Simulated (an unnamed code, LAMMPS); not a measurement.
## Amorphous Cd8Zn24Te9S23 (64 atoms): a reference run and its variants

Density of this cell: 4.60 g/cm³. The cell holds 64 atoms: 8 Cd, 24 Zn, 9 Te and 23 S. Its edges and angles: a = 11.623 Å, b = 11.623 Å, c = 11.623 Å, α = 90.0°, β = 90.0°, γ = 90.0°. 64 atoms (8 Cd, 24 Zn, 9 Te, 23 S) placed at random at 4.61 g/cm³, melted at 2500 K for 10 ps at fixed volume with the Stillinger-Weber II-VI potential (Zhou et al., Phys. Rev. B 88, 085309 (2013)). Quenched from 2500 K to 300 K at 100 K/ps and fixed volume, held 5 ps.

Geometry: as built.

Reference run: Kohn-Sham DFT, PBE, PAW (set soft_2), plane waves (unnamed code), cutoff 420 eV, Γ point, gaussian smearing of 0.025 eV.

| Quantity | Value |
| --- | --- |
| r.m.s. force component | 0.4372 eV/Å |
| pressure | -1.194 GPa |
| spacing of highest filled and lowest empty level | 0.0346 eV |
| SCF cycles | 14 |
| time | 32 s on 4 threads of Arm Neoverse V2, shared host |

In doubt: the hybrid run may have settled on a false gap or state (in some of the runs), so the values of those runs are not to be relied on; a hybrid run on one k-point (in some of the runs), which bears on gaps, levels and energies.

Q: Estimate how much each variant changes the results, and its time and memory.
- functional HSE06
- functional r2SCAN (500 eV)
- functional LDA
- functional PBEsol

Differences are against the plane-wave reference (Kohn-Sham DFT, PBE, PAW (set soft_2), plane waves), whose r.m.s. force component is 0.437 eV/Å. Times are for 4 threads of Arm Neoverse V2, shared host. The reference's time includes grids, which some other runs skip.

| run | Δ force, r.m.s. (meV/Å) | share of r.m.s. force (%) | Δ pressure (GPa) | cycles | time | host memory (GiB) |
| --- | --- | --- | --- | --- | --- | --- |
| reference | - | - | - | 14 | 32 s | 2.2 |
| functional HSE06 | 91.0 | 20.8 | -1.06 | 123 | 50 min | 5.7 |
| functional r2SCAN (500 eV) | 90.1 | 20.6 | -1.70 | 27 | 2 min | 4.7 |
| functional LDA | 82.8 | 18.9 | -4.69 | 21 | 38 s | 2.1 |
| functional PBEsol | 43.7 | 10.00 | -2.83 | 25 | 43 s | 2.3 |

Among the changes of functional, dispersion, potentials or spin set against this reference that can be judged, functional r2SCAN (500 eV) moves the forces most, by 90 meV/Å r.m.s. (21 %). Left aside, for changing more than the model or being in doubt: functional HSE06 (91 meV/Å). 

[Hosts, paths, dates, database ids (printed as entryN), source tags and the programs' standing remarks are cut or masked in the printed files.]
